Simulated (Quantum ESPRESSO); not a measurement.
# Bands by layer and vacuum level of the (100) face of rock-salt LiF (16-atom slab), part 3 of 5

Wanted: the bands by layer, the work function or ionisation potential, and valence spectra of the (100) face of rock-salt LiF (16-atom slab).

Quantum ESPRESSO 7.5; DFT, PBEsol, plane waves, ultrasoft GBRV pseudopotentials, scalar-relativistic.

So far, gap on the k-mesh (eV): step 2 (relaxation) 6.93; step 3 (self-consistent run) 6.92.

### 5. Projected DOS and spectra

projwfc.x splits the states by atom and shell, which the spectra need, since each shell has its own cross section.

projwfc.in

```
&projwfc
  prefix = 'pes'
  outdir = './tmp'
  filpdos = 'pes'
  ngauss = 0
  degauss = 0.00882
  DeltaE = 0.05
  Emin = -31.73
  Emax = 10.27
/
```

The run is started by

```bash
OMP_NUM_THREADS=1 mpirun -n 4 projwfc.x -in projwfc.in > projwfc.out
```

The program printed:

```text
[banner, memory and clock lines left out]
Program PROJWFC v.7.5 starts

          URL

     ./tmp/pes.save/

     IMPORTANT: XC functional enforced from input :
     Exchange-correlation= PBESOL
                           (   1   4  10   8   0   0   0)
     Any further DFT definition will be discarded
     Please, verify this is what you really want

     negative rho (up, down):  2.042E-04 0.000E+00

     Gaussian broadening (read from input): ngauss,degauss=   0    0.008820

     Calling projwave ....
     one sub-group per band group will be used

     linear algebra parallelized on   4 procs

  Problem Sizes
  natomwfc =           72
  nx       =           36
  nbnd     =           53
  nkstot   =           28
  npwx     =         1829
  nkb      =          136

     Atomic states used for projection
     (read from pseudopotential files):

     state #   1: atom   1 (F  ), wfc  1 (l=0 m= 1)
     state #   2: atom   1 (F  ), wfc  2 (l=1 m= 1)
     state #   3: atom   1 (F  ), wfc  2 (l=1 m= 2)
     state #   4: atom   1 (F  ), wfc  2 (l=1 m= 3)
     state #   5: atom   2 (Li ), wfc  1 (l=0 m= 1)
     state #   6: atom   2 (Li ), wfc  2 (l=0 m= 1)
     state #   7: atom   2 (Li ), wfc  3 (l=1 m= 1)
     state #   8: atom   2 (Li ), wfc  3 (l=1 m= 2)
     state #   9: atom   2 (Li ), wfc  3 (l=1 m= 3)
     state #  10: atom   3 (F  ), wfc  1 (l=0 m= 1)
     state #  11: atom   3 (F  ), wfc  2 (l=1 m= 1)
     state #  12: atom   3 (F  ), wfc  2 (l=1 m= 2)
     state #  13: atom   3 (F  ), wfc  2 (l=1 m= 3)
     state #  14: atom   4 (Li ), wfc  1 (l=0 m= 1)
     state #  15: atom   4 (Li ), wfc  2 (l=0 m= 1)
     state #  16: atom   4 (Li ), wfc  3 (l=1 m= 1)
     state #  17: atom   4 (Li ), wfc  3 (l=1 m= 2)
     state #  18: atom   4 (Li ), wfc  3 (l=1 m= 3)
     state #  19: atom   5 (F  ), wfc  1 (l=0 m= 1)
     state #  20: atom   5 (F  ), wfc  2 (l=1 m= 1)
     state #  21: atom   5 (F  ), wfc  2 (l=1 m= 2)
     state #  22: atom   5 (F  ), wfc  2 (l=1 m= 3)
     state #  23: atom   6 (Li ), wfc  1 (l=0 m= 1)
     state #  24: atom   6 (Li ), wfc  2 (l=0 m= 1)
     state #  25: atom   6 (Li ), wfc  3 (l=1 m= 1)
     state #  26: atom   6 (Li ), wfc  3 (l=1 m= 2)
     state #  27: atom   6 (Li ), wfc  3 (l=1 m= 3)
     state #  28: atom   7 (F  ), wfc  1 (l=0 m= 1)
     state #  29: atom   7 (F  ), wfc  2 (l=1 m= 1)
     state #  30: atom   7 (F  ), wfc  2 (l=1 m= 2)
     state #  31: atom   7 (F  ), wfc  2 (l=1 m= 3)
     state #  32: atom   8 (Li ), wfc  1 (l=0 m= 1)
[...]
state #  55: atom  13 (F  ), wfc  1 (l=0 m= 1)
     state #  56: atom  13 (F  ), wfc  2 (l=1 m= 1)
     state #  57: atom  13 (F  ), wfc  2 (l=1 m= 2)
     state #  58: atom  13 (F  ), wfc  2 (l=1 m= 3)
[...]
state #  61: atom  14 (Li ), wfc  3 (l=1 m= 1)
     state #  62: atom  14 (Li ), wfc  3 (l=1 m= 2)
     state #  63: atom  14 (Li ), wfc  3 (l=1 m= 3)
     state #  64: atom  15 (F  ), wfc  1 (l=0 m= 1)
     state #  65: atom  15 (F  ), wfc  2 (l=1 m= 1)
     state #  66: atom  15 (F  ), wfc  2 (l=1 m= 2)
     state #  67: atom  15 (F  ), wfc  2 (l=1 m= 3)
     state #  68: atom  16 (Li ), wfc  1 (l=0 m= 1)
     state #  69: atom  16 (Li ), wfc  2 (l=0 m= 1)
     state #  70: atom  16 (Li ), wfc  3 (l=1 m= 1)
     state #  71: atom  16 (Li ), wfc  3 (l=1 m= 2)
     state #  72: atom  16 (Li ), wfc  3 (l=1 m= 3)

 k =   0.0000000000  0.0000000000  0.0000000000
==== e(   1) =   -43.56750 eV ====
     psi = 0.466*[#   5]+0.466*[#  68]+0.016*[#  16]+0.016*[#  61]+0.007*[#  15]
          +0.007*[#  60]+0.006*[#  14]+0.006*[#  59]+0.002*[#   6]+0.002*[#  69]
          +0.001*[#  25]+0.001*[#  52]
    |psi|^2 = 1.000
==== e(   2) =   -43.56750 eV ====
     psi = 0.466*[#   5]+0.466*[#  68]+0.016*[#  16]+0.016*[#  61]+0.007*[#  15]
          +0.007*[#  60]+0.006*[#  14]+0.006*[#  59]+0.002*[#   6]+0.002*[#  69]
          +0.001*[#  25]+0.001*[#  52]
    |psi|^2 = 1.000
==== e(   3) =   -43.39244 eV ====
     psi = 0.249*[#  32]+0.249*[#  41]+0.121*[#  23]+0.121*[#  50]+0.089*[#  14]
          +0.089*[#  59]+0.011*[#  33]+0.011*[#  42]+0.009*[#  24]+0.009*[#  51]
          +0.007*[#  16]+0.007*[#  61]+0.003*[#   7]+0.003*[#  70]+0.003*[#   6]
          +0.003*[#  25]+0.003*[#  52]+0.003*[#  15]+0.003*[#  60]+0.003*[#  69]
          +0.002*[#   5]+0.002*[#  68]
    |psi|^2 = 1.000
==== e(   4) =   -43.38281 eV ====
     psi = 0.277*[#  14]+0.277*[#  59]+0.143*[#  23]+0.143*[#  50]+0.031*[#  32]
          +0.031*[#  41]+0.015*[#  34]+0.015*[#  43]+0.008*[#   7]+0.008*[#  70]
          +0.006*[#  16]+0.006*[#  61]+0.005*[#   6]+0.005*[#  69]+0.005*[#   5]
          +0.005*[#  68]+0.004*[#  25]+0.004*[#  52]+0.004*[#  24]+0.004*[#  51]
          +0.001*[#  15]+0.001*[#  60]
    |psi|^2 = 1.000
==== e(   5) =   -43.37165 eV ====
     psi = 0.286*[#  14]+0.286*[#  59]+0.154*[#  32]+0.154*[#  41]+0.026*[#  25]
          +0.026*[#  52]+0.011*[#  23]+0.011*[#  50]+0.008*[#  34]+0.008*[#  43]
          +0.006*[#   7]+0.006*[#  70]+0.005*[#   5]+0.005*[#  68]+0.003*[#   6]
          +0.003*[#  69]
    |psi|^2 = 1.000
==== e(   6) =   -43.35071 eV ====
     psi = 0.221*[#  32]+0.221*[#  41]+0.144*[#  14]+0.144*[#  59]+0.094*[#  23]
          +0.094*[#  50]+0.015*[#  25]+0.015*[#  34]+0.015*[#  43]+0.015*[#  52]
          +0.003*[#  16]+0.003*[#  61]+0.002*[#   7]+0.002*[#  70]+0.002*[#   5]
          +0.002*[#  68]+0.002*[#  15]+0.002*[#  60]
    |psi|^2 = 1.000
==== e(   7) =   -43.32678 eV ====
     psi = 0.333*[#  23]+0.333*[#  50]+0.084*[#  14]+0.084*[#  59]+0.054*[#  32]
          +0.054*[#  41]+0.012*[#  34]+0.012*[#  43]+0.007*[#  16]+0.007*[#  61]
          +0.003*[#  15]+0.003*[#  60]+0.002*[#  24]+0.002*[#  51]+0.001*[#  33]
          +0.001*[#  42]+0.001*[#   5]+0.001*[#  68]
    |psi|^2 = 1.000
==== e(   8) =   -43.31744 eV ====
     psi = 0.226*[#  23]+0.226*[#  50]+0.220*[#  32]+0.220*[#  41]+0.037*[#  14]
          +0.037*[#  59]+0.006*[#  33]+0.006*[#  42]+0.004*[#  16]+0.004*[#  61]
          +0.003*[#  24]+0.003*[#  51]+0.002*[#  15]+0.002*[#  60]+0.001*[#  25]
          +0.001*[#  52]
    |psi|^2 = 1.000
==== e(   9) =   -23.05732 eV ====
     psi = 0.121*[#  28]+0.121*[#  37]+0.120*[#  19]+0.120*[#  46]+0.102*[#  10]
[...]
+0.003*[#  59]
    |psi|^2 = 1.000
==== e(  10) =   -23.01692 eV ====
     psi = 0.198*[#  10]+0.198*[#  55]+0.127*[#  19]+0.127*[#  46]+0.045*[#  15]
[...]
+0.004*[#  50]+0.004*[#  16]+0.004*[#  61]
    |psi|^2 = 1.000
==== e(  11) =   -22.90332 eV ====
     psi = 0.175*[#  10]+0.175*[#  55]+0.174*[#  28]+0.174*[#  37]+0.043*[#  25]
[...]
+0.001*[#  68]
    |psi|^2 = 1.000
[...]
+0.001*[#  32]+0.001*[#  41]+0.001*[#   5]+0.001*[#  68]
[...]
+0.002*[#  28]+0.002*[#  37]+0.001*[#  20]+0.001*[#  47]
[...]
+0.002*[#  32]+0.002*[#  41]+0.001*[#  23]+0.001*[#  50]
[...]
+0.003*[#  18]+0.003*[#  62]+0.003*[#  63]
[...]
+0.003*[#  18]+0.003*[#  62]+0.003*[#  63]
[...]
+0.002*[#  14]+0.002*[#  59]+0.001*[#  32]+0.001*[#  41]
[...]
+0.001*[#   9]+0.001*[#  71]+0.001*[#  72]
[...]
+0.001*[#   9]+0.001*[#  71]+0.001*[#  72]
[...]
+0.002*[#   8]+0.002*[#   9]+0.002*[#  71]+0.002*[#  72]
[...]
+0.002*[#   8]+0.002*[#   9]+0.002*[#  71]+0.002*[#  72]
[...]
+0.001*[#  42]+0.001*[#  23]+0.001*[#  50]
[...]
+0.002*[#  62]+0.002*[#  63]
[...]
+0.002*[#  62]+0.002*[#  63]
[...]
+0.003*[#  53]+0.003*[#  54]+0.003*[#  71]+0.003*[#  72]
[...]
+0.003*[#  53]+0.003*[#  54]+0.003*[#  71]+0.003*[#  72]
[...]
+0.001*[#  35]+0.001*[#  36]+0.001*[#  44]+0.001*[#  45]
[...]
+0.001*[#  35]+0.001*[#  36]+0.001*[#  44]+0.001*[#  45]
[...]
+0.001*[#  15]+0.001*[#  60]+0.001*[#   7]+0.001*[#  70]
[...]
+0.003*[#  52]+0.002*[#  24]+0.002*[#  51]
[...]
+0.004*[#  52]+0.002*[#  24]+0.002*[#  51]
[...]
+0.001*[#  68]+0.001*[#  10]+0.001*[#  55]
[...]
+0.001*[#  56]
[...]
+0.002*[#  11]+0.002*[#  56]+0.001*[#  20]+0.001*[#  47]
[...]
+0.002*[#  41]+0.001*[#  20]+0.001*[#  47]
[...]
+0.001*[#  65]+0.001*[#  24]+0.001*[#  51]
[...]
+0.001*[#  23]+0.001*[#  50]
[...]
+0.002*[#  32]+0.002*[#  41]+0.002*[#  68]
[...]
+0.002*[#  14]+0.002*[#  59]
[...]
+0.002*[#  20]+0.002*[#  47]+0.002*[#  32]+0.002*[#  41]
[...]
+0.001*[#  60]
[...]
k =   0.0000000000  0.0833333333  0.0000000000
[...]
+0.002*[#  71]+0.002*[#  72]+0.001*[#  25]+0.001*[#  52]
[...]
+0.002*[#  71]+0.002*[#  72]+0.001*[#  25]+0.001*[#  52]
[...]
+0.003*[#  69]
[...]
+0.001*[#  42]
[...]
+0.001*[#  52]
[...]
+0.002*[#  54]
[...]
+0.001*[#  16]+0.001*[#  61]
[...]
+0.001*[#  59]+0.001*[#  62]+0.001*[#  63]+0.001*[#  68]
[...]
+0.004*[#  70]
[...]
+0.002*[#  62]+0.002*[#  63]
[...]
+0.001*[#  54]
[...]
+0.001*[#   6]+0.001*[#  69]
[...]
+0.001*[#  63]
[...]
+0.001*[#  63]
[...]
+0.001*[#  16]+0.001*[#  61]
[...]
+0.001*[#  32]+0.001*[#  41]
[...]
+0.001*[#  71]+0.001*[#  72]
[...]
k =   0.0000000000  0.1666666667  0.0000000000
[...]
+0.002*[#  63]
[...]
+0.001*[#  52]+0.001*[#  69]
[...]
+0.002*[#  41]+0.001*[#  19]+0.001*[#  46]
[...]
+0.001*[#  10]+0.001*[#  55]
[...]
k =   0.0000000000  0.2500000000  0.0000000000
[...]
+0.001*[#  71]+0.001*[#  72]
[...]
+0.001*[#  23]+0.001*[#  32]+0.001*[#  41]+0.001*[#  50]
[...]
+0.002*[#  71]+0.002*[#  72]+0.001*[#   7]+0.001*[#  70]
[...]
+0.001*[#  69]+0.001*[#  71]+0.001*[#  72]
[...]
+0.003*[#  37]+0.002*[#   5]+0.002*[#  68]
[...]
+0.005*[#  13]+0.005*[#  57]+0.005*[#  58]+0.004*[#   7]+0.00
[... cut ...]
]
[...]
+0.001*[#  37]+0.001*[#  46]+0.001*[#  56]
[...]
+0.001*[#  55]
[...]
+0.001*[#  55]
[...]
+0.002*[#   2]+0.002*[#  65]
[...]
+0.002*[#   2]+0.002*[#  65]
[...]
+0.002*[#  20]+0.002*[#  47]
[...]
+0.002*[#  20]+0.002*[#  47]
[...]
+0.001*[#  24]+0.001*[#  51]
[...]
+0.001*[#  24]+0.001*[#  51]
[...]
+0.002*[#  62]+0.002*[#  63]+0.002*[#   6]+0.002*[#  69]
[...]
+0.002*[#  62]+0.002*[#  63]+0.002*[#   6]+0.002*[#  69]
[...]
+0.002*[#  51]
[...]
+0.002*[#  51]
[...]
+0.001*[#  42]+0.001*[#  44]+0.001*[#  45]
[...]
+0.001*[#  42]+0.001*[#  44]+0.001*[#  45]
[...]
+0.002*[#  53]+0.002*[#  54]+0.002*[#  70]
[...]
+0.002*[#  53]+0.002*[#  54]+0.002*[#  70]
[...]
+0.001*[#  54]
[...]
+0.001*[#  54]
[...]
|psi|^2 = 0.997
==== e(  40) =    -3.50489 eV ====
     psi = 0.435*[#   2]+0.435*[#  65]+0.020*[#  20]+0.020*[#  47]+0.013*[#  12]
[...]
|psi|^2 = 0.997
==== e(  41) =     9.54312 eV ====
     psi = 0.257*[#   7]+0.257*[#  70]+0.091*[#   6]+0.091*[#  69]+0.011*[#   8]
[...]
+0.001*[#  13]+0.001*[#  57]+0.001*[#  58]+0.001*[#  68]
    |psi|^2 = 0.798
==== e(  42) =     9.54317 eV ====
     psi = 0.257*[#   7]+0.257*[#  70]+0.091*[#   6]+0.091*[#  69]+0.011*[#   8]
[...]
+0.001*[#  13]+0.001*[#  57]+0.001*[#  58]+0.001*[#  68]
    |psi|^2 = 0.797
==== e(  43) =    10.13022 eV ====
     psi = 0.118*[#   8]+0.118*[#   9]+0.118*[#  71]+0.118*[#  72]+0.031*[#  16]
[...]
+0.001*[#  17]+0.001*[#  18]+0.001*[#  62]+0.001*[#  63]
    |psi|^2 = 0.778
==== e(  44) =    10.13029 eV ====
     psi = 0.118*[#   8]+0.118*[#   9]+0.118*[#  71]+0.118*[#  72]+0.031*[#  16]
[...]
+0.001*[#  17]+0.001*[#  18]+0.001*[#  62]+0.001*[#  63]
    |psi|^2 = 0.777
==== e(  45) =    10.30991 eV ====
     psi = 0.079*[#  35]+0.079*[#  36]+0.079*[#  44]+0.079*[#  45]+0.034*[#  25]
[...]
+0.001*[#  64]
    |psi|^2 = 0.909
==== e(  46) =    10.30991 eV ====
     psi = 0.079*[#  35]+0.079*[#  36]+0.079*[#  44]+0.079*[#  45]+0.034*[#  25]
[...]
+0.004*[#  22]+0.004*[#  48]+0.004*[#  49]+0.004*[#   6]+0.004*[#  69]
          +0.003*[#   3]+0.003*[#   4]+0.003*[#  66]+0.003*[#  67]+0.001*[#   1]
          +0.001*[#  64]
    |psi|^2 = 0.909
==== e(  47) =    10.53522 eV ====
     psi = 0.075*[#  17]+0.075*[#  18]+0.075*[#  62]+0.075*[#  63]+0.066*[#  26]
          +0.066*[#  27]+0.066*[#  53]+0.066*[#  54]+0.016*[#   8]+0.016*[#   9]
          +0.016*[#  71]+0.016*[#  72]+0.014*[#  12]+0.014*[#  13]+0.014*[#  57]
          +0.014*[#  58]+0.014*[#  34]+0.014*[#  43]+0.014*[#  25]+0.014*[#  52]
          +0.012*[#  21]+0.012*[#  22]+0.012*[#  48]+0.012*[#  49]+0.011*[#  10]
          +0.011*[#  55]+0.011*[#  19]+0.011*[#  46]+0.008*[#  16]+0.008*[#  61]
          +0.008*[#   6]+0.008*[#  69]+0.006*[#   3]+0.006*[#   4]+0.006*[#  66]
          +0.006*[#  67]+0.003
```

The job ended after 1.9 s (4 MPI ranks of Arm Neoverse V2, shared host).

Numbers from this step:

- zero of energy: valence-band maximum
- gap from the DOS mesh: 6.922 eV
- share of occupied states in no projected shell: 0.0012 of the occupied states in the window

The DOS has structure finer than the step of the table below, so its rows give means over 1 eV, whole bins alone (the curve runs from -21.7 to 12.4 eV). Peaks (eV: height): total -19.4: 26, -2.4: 17.4, -0.3: 29.1, 11.9: 6.51; F 2p -2.4: 15.0, -0.3: 28.5; Li 2p -19.5: 3.30, 10.0: 1.86, 11.2: 3.53, 11.9: 3.35; Li 2s -19.7: 0.815, -2.4: 0.676, 10.0: 0.492, 10.7: 0.459; F 2s -19.4: 22.5.

Table of DOS by E, zero at the valence-band maximum; means over each step; values in states/eV/cell:

```tsv
E (eV)	total	F 2p	Li 2p	Li 2s	F 2s
-21	0	0	0	0	0
-20	5.78	2.7e-4	0.871	0.328	4.57
-19	10.2	6.7e-4	1.04	0.151	9.04
-18	0	0	0	0	0
-17	0	0	0	0	0
-16	0	0	0	0	0
-15	0	0	0	0	0
-14	0	0	0	0	0
-13	0	0	0	0	0
-12	0	0	0	0	0
-11	0	0	0	0	0
-10	0	0	0	0	0
-9	0	0	0	0	0
-8	0	0	0	0	0
-7	0	0	0	0	0
-6	0	0	0	0	0
-5	0	0	0	0	0
-4	0	0	0	0	0
-3	3.65	3.05	0.499	0.0848	0.0154
-2	13.1	11.4	1.12	0.449	0.105
-1	19.9	18.9	0.785	0.201	0.0522
0	11.4	11.2	0.141	0.0252	0.00927
1	0	0	0	0	0
2	0	0	0	0	0
3	0	0	0	0	0
4	0	0	0	0	0
5	0	0	0	0	0
6	0	0	0	0	0
7	0.390	0.0140	0.197	0.0708	0.0203
8	0.997	0.0279	0.439	0.106	0.0426
9	1.59	0.0374	0.581	0.192	0.106
10	2.89	0.116	1.13	0.363	0.350
11	5.53	0.316	2.92	0.337	0.698
```

Simulated valence spectra by photon energy, shown to 13 eV, since a deeper line would dwarf them at some energies; the 100 % can be that line's tail at the edge; this run's widths, added to any smearing of the DOS itself: Gaussian 0.2 eV, Lorentzian 0.2 eV plus 0.08 an eV of depth. The intensity by binding energy, zero at the valence-band maximum; values in % of the maximum within 13 eV:

```tsv
binding energy (eV)	21.2 eV	60 eV	150 eV	1486.7 eV	5950 eV
-1.0	2.53	2.53	2.57	2.98	4.20
-0.5	5.90	6.10	6.03	6.29	7.53
0.0	42.7	47.1	44.6	41.4	41.3
0.5	99.1	97.1	98.3	99.4	99.6
1.0	77.0	73.6	75.7	78.9	82.8
1.5	46.7	43.8	45.7	50.3	58.9
2.0	43.7	40.5	42.6	48.2	59.5
2.5	37.4	30.9	34.7	41.4	49.1
3.0	12.1	9.88	11.2	13.8	17.1
3.5	3.65	3.12	3.49	4.65	7.05
4.0	1.81	1.61	1.79	2.71	4.99
4.5	1.13	1.03	1.16	2.03	4.36
5.0	0.789	0.732	0.841	1.72	4.16
5.5	0.586	0.556	0.654	1.57	4.15
6.0	0.454	0.441	0.536	1.50	4.25
6.5	0.364	0.362	0.457	1.49	4.44
7.0	0.298	0.306	0.403	1.51	4.69
7.5	0.249	0.265	0.366	1.56	5.01
8.0	0.211	0.234	0.341	1.63	5.38
8.5	0.182	0.211	0.325	1.73	5.83
9.0	0.158	0.193	0.317	1.86	6.35
9.5	0.139	0.181	0.315	2.02	6.97
10.0	0.123	0.172	0.320	2.20	7.69
10.5	0.109	0.167	0.330	2.43	8.54
11.0	0.0981	0.165	0.347	2.70	9.55
11.5	-	0.166	0.370	3.02	10.8
12.0	-	0.170	0.402	3.42	12.2
12.5	-	0.178	0.444	3.91	14.0
```

Maxima picked by a test of local sharpness, so broad peaks and shoulders can be missing; peaks within 0.45 eV of a curve's cut are left out. Valence peaks, by row:

```tsv
photon energy (eV)	binding energy (eV)	height (% of the maximum within 13 eV)	main shell	its share (%)
21.2	2.169	44.26	F 2p	98.71
21.2	0.4688	100	F 2p	99.79
60	19.27	6.205	F 2s	98.88
60	0.4188	100	F 2p	99.9
150	19.32	21.2	F 2s	99.71
150	0.4188	100	F 2p	99.78
1487	19.37	221.4	F 2s	99.96
1487	2.219	48.88	F 2p	89.99
1487	0.4688	100	F 2p	97.89
5950	19.37	807.4	F 2s	99.98
5950	2.119	59.79	F 2p	69.19
5950	0.5188	100	F 2p	92.04
```

The intensity has structure finer than the step of the table below, so its rows give means over 1 eV, whole bins alone (the curve runs from -21.7 to 1.46 eV). Peaks (eV: height): F K -0.4: 99.6; F K, E along x -0.5: 95.5; F K, E along y -0.5: 95.5; F K, E along z -0.4: 113.

Shapes are the site's partial DOS without matrix elements, which overweights lines from ligand s bands. The intensity by emission energy less the core level's binding energy, zero at the valence-band maximum; means over each step; values in % of the unpolarised maximum:

```tsv
emission energy less the core level's binding energy (eV)	F K	F K, E along x	F K, E along y	F K, E along z
-21	0.0249	0.0249	0.0249	0.0249
-20	0.0282	0.0279	0.0279	0.0287
-19	0.0317	0.0311	0.0311	0.0328
-18	0.0348	0.0346	0.0346	0.0351
-17	0.0390	0.0391	0.0391	0.0389
-16	0.0445	0.0446	0.0446	0.0441
-15	0.0512	0.0515	0.0515	0.0507
-14	0.0597	0.0600	0.0600	0.0591
-13	0.0706	0.0710	0.0710	0.0698
-12	0.0847	0.0852	0.0852	0.0837
-11	0.104	0.104	0.104	0.102
-10	0.130	0.131	0.131	0.128
-9	0.167	0.168	0.168	0.165
-8	0.224	0.226	0.226	0.221
-7	0.318	0.320	0.320	0.312
-6	0.488	0.492	0.492	0.478
-5	0.861	0.870	0.870	0.841
-4	2.12	2.15	2.15	2.06
-3	16.2	16.4	16.4	15.7
-2	44.5	45.4	45.4	42.7
-1	75.7	76.4	76.4	74.3
0	48.1	46.0	46.0	52.3
```

Sums over each group's atoms; left-over states aren't shared out by site. Site centres, by row:

```tsv
group	element	shell	occupied states	centre of occupied part (eV)	centre up to the window's top (eV)
layer 1	F	2s	1.744	-18.9	-16.06
layer 1	F	2p	5.579	-0.8652	-0.6012
layer 1	Li	2s	0.1503	-8.159	3.954
layer 1	Li	2p	0.5077	-8.933	5.915
layer 2	F	2s	1.717	-19.3	-15.94
layer 2	F	2p	5.553	-1.328	-1.104
layer 2	Li	2s	0.1566	-8.879	-0.5783
layer 2	Li	2p	0.5736	-9.52	2.143
layer 3	F	2s	1.718	-19.2	-15.95
layer 3	F	2p	5.548	-1.23	-1.02
layer 3	Li	2s	0.1565	-8.857	-1.15
layer 3	Li	2p	0.5731	-9.475	1.964
middle	F	2s	3.436	-19.2	-15.97
middle	F	2p	11.09	-1.229	-1.004
middle	Li	2s	0.3123	-8.789	-1.086
middle	Li	2p	1.144	-9.43	2.185
other layers	F	2s	5.178	-19.13	-15.98
other layers	F	2p	16.68	-1.141	-0.9074
other layers	Li	2s	0.4634	-8.638	1.356
other layers	Li	2p	1.654	-9.324	3.861
```

Window up to 12.4 eV. Shell moments, by row:

```tsv
element	shell	occupied states an atom	centre of occupied part (eV)	rms width of occupied part (eV)	centre up to the window's top (eV)	rms width up to the window's top (eV)
F	2s	1.724	-19.15	2.033	-15.98	9.412
F	2p	5.557	-1.163	0.8003	-0.9315	1.85
Li	2s	0.1549	-8.676	8.682	0.8492	11.23
Li	2p	0.5565	-9.351	8.764	3.508	11.06
```

Shapes are the site's partial DOS without matrix elements, which overweights lines from ligand s bands. Emission peaks, by row:

```tsv
line	energy (eV)	height (%)
F K	-2.219	45.5
F K	-0.4688	100
F K, E along x	-2.219	45.72
F K, E along x	-0.5688	95.79
F K, E along y	-2.219	45.72
F K, E along y	-0.5688	95.79
F K, E along z	-2.269	45.06
F K, E along z	-0.4188	113.8
```

Recipe: projected DOS times atomic cross section and asymmetry factor (linear light, 54.7° from the polarisation), occupied states only, a Lorentzian width of 0.2 eV growing by 0.08 eV per eV of binding energy, and a resolution of 0.2 eV. Each atom is damped by exp[−depth/(λ cos θ)], θ = 45° from the normal, λ from the universal curve. Curves are cut 10 eV under the photon energy, above any shell that the free atom's threshold puts out of reach, or at the lower edge of the window: 11.2 eV at 21.2 eV, 21.8 eV at 60 eV, 21.8 eV at 150 eV, 21.8 eV at 1486.7 eV and 21.8 eV at 5950 eV. Matrix elements of the solid and inelastic losses aren't modelled, nor non-dipole terms, which matter above 3 keV.

Share of each shell in the spectrum's area (%), by photon energy:

```tsv
shell	21.2 eV	60 eV	150 eV	1486.7 eV	5950 eV
F 2s	0.0	8.9	24.6	77.2	92.8
F 2p	99.4	91.0	75.3	22.8	7.1
```

Cross sections used, in Mb an electron:

```tsv
shell	21.2 eV	60 eV	150 eV	1486.7 eV	5950 eV
F 2s	-	0.35	0.17	0.0014	3.0e-5
F 2p	2.0	1.1	0.16	1.3e-4	6.9e-7
```

(Continued in part 4 of 5.)

[Logs are printed without paths, hosts, clocks, repeated set-up lines and the standing remarks that a program may print on its own settings, such as how far it seeks lower states.]

[Hosts, paths, dates, database ids (printed as entryN), source tags and the programs' standing remarks are cut or masked in the printed files.]

[Maps of the electrostatic potential energy from the unnamed code leave out the sawtooth potential of an applied field or a dipole correction, so their vacuum need not be flat; work functions include it.]
